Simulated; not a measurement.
# The vacancy V_O in Ga2O3 (R-3c) at charge +1, part 2 of 2

Wanted: the geometry of V_O at charge +1 in Ga2O3 (R-3c), and the states that it brings. We take a cell of 80 host atoms with 1 O taken out.

Plane-wave PAW DFT, PBEsol; relaxation and single points of a defect supercell at fixed charge in a uniform background.

So far: Starting point; Relaxation, PBEsol.

### Step 3. Levels and charges at this geometry

Level of this step: plane-wave PAW DFT, PBEsol; single point of a charged defect supercell on the structure relaxed with PBEsol; PAW set soft_1.

Defect states can disperse in a cell of this size, so the energy is taken again at a 2×2×2 shifted mesh, on the relaxed structure. This run also reports how far each state near the gap is spread, and the spin density at the nuclei.

The sampling is now a 2×2×2 shifted mesh.

The input, qp1_M1.point/input.yaml:

```yaml
crystal:
  checkpoint: "../qp1_M1.relax.run"
  host: checkpoint
total_charge: 1
basis:
  ecutwfc: 420
  xc_grid: 2
hamiltonian:
  xc: pbesol
  pseudopotentials: { kind: paw, paw: { folder: soft_1 }, xc_functional: pbe }
kpoints:
  mp_grid: { grid: [2, 2, 2], shift: [0.5, 0.5, 0.5] }
magnetization:
  spin_polarized: true
  initial_magnetization: 1
  spin_locking: { lock_magnetization: hard }
scf:
  occupations: { method: fermi_dirac, width: 0.01 }
  max_iter: 80
output:
  forces: true
  eigenvalues: true
  charged_corrections:
    epsilon: [4.48, 4.48, 4.34]
    static_epsilon: [13.08, 13.08, 18.82]
    defect_position: [0.625, 0.276392, 0.473608]
  eigenstates: { localisation: true }
  populations: true
  efg: {}
checkpoint:
  read: "../qp1_M1.relax.run"
  write: "../qp1_M1.point.run"
  compress: false
  write_wavefunctions: false
  write_every: 100000
```

Run with:

```
dft run input.yaml --threads 4 --pin off --max-ram 15073MiB --backend cpu --events-out ev --progress --plain --runs-dir out
```

Numbers of over 12 decimals in the logs are rounded to 6 here.

Log:

```text
[...]
crystal.checkpoint: the structure is that of <dir>, a `relax` run, at its step 5: its result, under pbesol at a charge of 1 e; 79 atoms read, 0 with a starting moment; crystal.structure_sha256 for this input is
[...]
Crystal: 79 atoms, lattice volume = 776.784 Å³
Basis set: ecut = 420 eV, 15215 PW (Γ), exchange–correlation on 144×144×144 points (8 copies of the dense FFT grid, shifted against one another)
Bands: 428, of which v1, the nominal top of the filled ones, is band 349 counted from 1 (348 counted from 0)
Symmetry: 1 space group operations
[...]
k-points: 4 of 8 (time reversal used)
[...]
Stability of the state it starts from, as read at its close in the collinear treatment: not read negative (Ritz values of 1 − χ₀K, real part plus size of imaginary part, from 1.0 to 1.6, by its mixing steps under no symmetry); [...]
Starting moments: Σ|m| = 1 μB on 79 of 79 sites; this step starts from the density that it was given
[...]
iter 1 solved again at ethr=6.88e-6 eV; its pass at ethr=3.10e-3 eV (dr2=4.79e-2 eV) is discarded
[...]
SCF iter   8: F=-146182.201096 eV  HF=-146182.201096 eV  |F-HF|=2.44e-9  |Δ(HF+E_count)|=   3.41e-8  Δρ=1.15e-6 (↑1.15e-6 ↓1.10e-6)  dr2=3.19e-8  dr2_m=5.56e-10  M=1.000 μB ∫|m|=1.056 μB  ethr=1.43e-11  ⟨swp⟩=5.0  Hψ=14379  notcnv=0
SCF 1 converged in 8 iterations: F = -146182.201096 eV  dr2 = 3.19e-8
[...]
SCF converged after 8 iterations
[...]
Magnetization: 1.0000 μB (349.0000 up, 348.0000 down)
Absolute magnetization: 1.0437 μB (∫|ρ↑−ρ↓|, with the PAW one-centre terms)
[...]
Per-site moments (μB) at R_I (Å): [(0.025126, 0.789228), (0.000953199, 0.788848), (0.000804043, 0.794537), [... 76 left out ...]
Free energy (F): -146182.201096 eV
[...]
Internal energy: -146182.201096 eV  (E = F + TS)
E sigma→0 (E₀):  -146182.201096 eV
Fermi energy:    11.453964 (↑ 11.996676, ↓ 10.107570) eV
[...]
--- Forces (eV/Å), atoms counted from 1 ---
  atom   1  Ga     0.34164108     0.00566596     0.19897754
  atom   2  Ga     0.02503495    -0.00607042     0.06641689
  [... 12 atoms left out ...]
  atom  15  O     -0.06171356    -0.06664506    -0.13207161
  [... 3 atoms left out ...]
  atom  19  O      0.01927898    -0.13121330    -0.00778268
  [... 22 atoms left out ...]
  atom  42  Ga    -0.17576958    -0.29631057    -0.20009116
  [... 3 atoms left out ...]
  atom  46  O      0.09439161     0.01459084    -0.08436348
  [... 5 atoms left out ...]
  atom  52  Ga    -0.09961148     0.14220790     0.13843261
  atom  53  Ga    -0.07267310     0.15928171    -0.13839543
  atom  54  O      0.08936762     0.02114552     0.13401216
  [... 1 atom left out ...]
  atom  56  O     -0.05996806    -0.07370497     0.08356893
  [... 22 atoms left out ...]
  atom  79  O      0.10378618    -0.08233496     0.00735772
  max |Σ_I F_I| component: 1.33e-5 eV/Å
--- PAW observables at the nuclei: V_zz in 10²¹ V/m², potentials from the cell's mean, atoms counted from 1 ---
  atom   1  Ga V_zz =    +6.236790   η = 0.4112   by run symmetry: allowed
            electrostatic potential = -4134.420040 V   contact ρ = 191128.380582 e/Å³   contact ρ_s (e/Å³): all electrons +4.677489, valence +4.625627
  [... 26 lines on atoms farther from the defect left out ...]
  atom  15  O  V_zz =    -5.908038   η = 0.5840   by run symmetry: allowed
[...]
atom  19  O  V_zz =    -5.090774   η = 0.2410   by run symmetry: allowed
[...]
atom  42  Ga V_zz =    +6.246758   η = 0.4100   by run symmetry: allowed
[...]
atom  46  O  V_zz =    -5.324026   η = 0.7650   by run symmetry: allowed
[...]
atom  52  Ga V_zz =    +5.510770   η = 0.2214   by run symmetry: allowed
[...]
atom  53  Ga V_zz =    +5.511885   η = 0.2208   by run symmetry: allowed
[...]
atom  54  O  V_zz =    -5.911027   η = 0.5828   by run symmetry: allowed
[...]
atom  56  O  V_zz =    -5.322384   η = 0.7656   by run symmetry: allowed
[...]
atom  79  O  V_zz =    -5.094613   η = 0.2408   by run symmetry: allowed
[...]
F Makov-Payne    = n/a  (the rows are of the electrons' constant alone; dft place-levels tells what screens the charge)
[...]
--- Band table (eV; the first three rows and the last of 8) ---
[...]
[... further k-points left out ...]
--- Löwdin populations: 79 sites ---
  site symbol       q [e]    m [muB]
     0     Ga     12.0776     0.1823
     1     Ga     11.9698     0.0041
  [... 12 atoms left out ...]
    14      O      6.6280     0.0348
  [... 3 atoms left out ...]
    18      O      6.6310     0.0235
  [... 22 atoms left out ...]
    41     Ga     12.0770     0.1814
  [... 3 atoms left out ...]
    45      O      6.6381     0.0158
  [... 5 atoms left out ...]
    51     Ga     12.0071     0.0607
    52     Ga     12.0070     0.0606
    53      O      6.6280     0.0347
  [... 1 atom left out ...]
    55      O      6.6381     0.0158
  [... 22 atoms left out ...]
    78      O      6.6310     0.0234
  spilling = 0.002448 (of n_electrons = 697.000000)
```

Elapsed: 5.4 min, on 4 threads of Arm Neoverse V1, shared host; peak memory 6.3 GiB; 20 min of CPU time.

The column dr2 measures how far the density is from self-consistency, as an energy; F and HF (Harris–Foulkes) agree once it is small.

Under PBEsol at a 2×2×2 shifted mesh the largest force component on this structure is 0.34 eV/Å, so it isn't at rest in these settings.

From eigenstates.tsv, first k-point; energies on the run's zero. The participation number counts the atoms that a state is spread over, of 79; bands count from 0.

```tsv
spin	band	energy (eV)	occupation	participation	largest share on	share
down	342	8.609	1.00	43.1	O67	0.04
down	343	8.623	1.00	35.3	O66	0.07
down	344	8.635	1.00	34.7	O6	0.06
down	345	8.652	1.00	43.4	O18	0.04
down	346	8.658	1.00	30.1	O28	0.06
down	347	8.671	1.00	36.4	O45	0.05
down	348	11.470	0.00	39.2	Ga1	0.08
down	349	12.895	0.00	31.2	Ga1	0.10
down	350	13.866	0.00	52.1	Ga1	0.06
down	351	14.285	0.00	16.1	Ga42	0.16
down	352	14.499	0.00	23.8	Ga52	0.10
up	343	8.611	1.00	39.9	O75	0.06
up	344	8.621	1.00	35.0	O17	0.06
up	345	8.642	1.00	41.8	O36	0.04
up	346	8.647	1.00	29.4	O68	0.06
up	347	8.661	1.00	35.4	O75	0.05
up	348	11.049	1.00	21.4	Ga1	0.12
up	349	12.557	0.00	49.6	Ga1	0.07
up	350	13.695	0.00	26.0	Ga42	0.11
up	351	14.056	0.00	27.2	Ga42	0.11
up	352	14.327	0.00	20.6	Ga52	0.12
up	353	14.786	0.00	36.3	Ga53	0.09
```

Under PBEsol at the first k-point of a 2×2×2 shifted mesh, the highest filled state is spin up, spread over 21 of 79 atoms, and the lowest empty one, 0.42 eV above it, is spin down, spread over 39 of 79 atoms.

Löwdin populations of the atoms near the centre, and their excess over far atoms of the same element, which can also hold differences between inequivalent host sites (the log counts sites from 0):

```tsv
atom	distance from the centre (Å)	electrons	excess
Ga1	2.06	12.078	0.107
Ga42	2.07	12.077	0.106
Ga53	2.20	12.007	0.036
Ga52	2.20	12.007	0.036
O19	2.55	6.631	-0.007
O79	2.55	6.631	-0.007
O15	2.68	6.628	-0.010
O54	2.69	6.628	-0.010
```

The atoms' spheres hold 0.42 of the 1 μB, none over 0.03 μB.

Contact couplings A = (2/3) μ0 ge μB gN μN ρs / (2S h), for each element's most abundant magnetic isotope:

```tsv
atom	isotope	distance from the centre (Å)	contact spin density (e/Å³)	A (MHz)
Ga1	69Ga	2.06	4.68	745.7
Ga42	69Ga	2.07	4.64	740.2
Ga52	69Ga	2.20	1.04	165.6
Ga53	69Ga	2.20	1.04	165.1
Ga14	69Ga	4.47	0.528	84.1
Ga13	69Ga	4.48	0.526	83.9
Ga31	69Ga	4.35	0.422	67.3
Ga71	69Ga	4.36	0.422	67.2
O15	17O	2.68	0.571	-51.3
O54	17O	2.69	0.569	-51.1
```

From the caveats of place-levels on the PBEsol run of this state at a 2×2×2 shifted mesh, each cut to its opening words:

- charge +1 (1 μB): it parts from the run at its places by a charge that spreads by about 1.8 Å along one vector (1.4 Å or more is wide), by its potential at epsilon [4.48, 4.48, [...]
- charge +1 (1 μB): the host's ions (past the first shell or, of a walk that freed a part, those that it held) aren't shown at rest: they stand up to 0.078 Å off their sites, 0.80 [...]
- charge +1 (1 μB): its displacements don't fall off away from the defect: farther atoms stand 0.01 Å off the host's places

### Step 4. What came out

```
charge                                                                 : +1
total moment                                                           : 1.00 μB, locked in the input
energy gained in the first finished relaxation of this state as set up : 2.18 eV, from the randomly displaced start
largest displacement from the ideal sites                              : 0.14 Å
atoms nearest to the centre                                            : Ga 2.06, Ga 2.07, Ga 2.20, Ga 2.20, O 2.55, O 2.55 Å
highest filled state at the first k-point                              : spin up, spread over 21 of 79 atoms
lowest empty state at the first k-point                                : 0.42 eV above it, spin down, spread over 39 of 79 atoms
```

At charge +1 the cell relaxes by 2.18 eV from its start (a figure that depends in part on that start) in its first finished relaxation; after the last one (PBEsol) atoms stand up to 0.14 Å from the ideal sites; at the first k-point the highest filled state is spread over 21 of 79 atoms and the lowest empty one lies 0.42 eV above it. place-levels (PBEsol) holds charge +1 at 1 μB, and puts (+2/+1) at 2.29 eV (no change of the lowest state) and (+1/0) at 2.03 eV (no change of the lowest state) above the valence top, with a gap of 2.70 eV. The energy fell by 2.175 eV from the randomly displaced start; against the sites as typed, Ga42 ends farthest off, by 0.14 Å, once the mean shift is taken out. Against a neutral run at the same places, place-levels reads the difference in charge as wide (1.78 Å where it is widest against the cell, wide from 1.43 Å); the carrier so read can be that of either run. Under PBEsol the spin or a carrier reads as spread out; as far as it is, those hyperfine couplings shrink as the cell grows and aren't those of a centre alone. Limits: PBEsol makes the gap too small and tends to spread out bound carriers; force components of up to 0.34 eV/Å remain in a run at the final settings.

[Logs are printed without paths, hosts, clocks, repeated set-up lines and the standing remarks that a program may print on its own settings, such as how far it seeks lower states.]

[Hosts, paths, dates, database ids (printed as entryN), source tags and the programs' standing remarks are cut or masked in the printed files.]

[A defect's name tells the site on which it was built; relaxed atoms can leave that site.]

[For some hosts the program warned that the k-mesh of the response run may be too coarse for force constants and the static dielectric constant; such warnings are not shown here.]
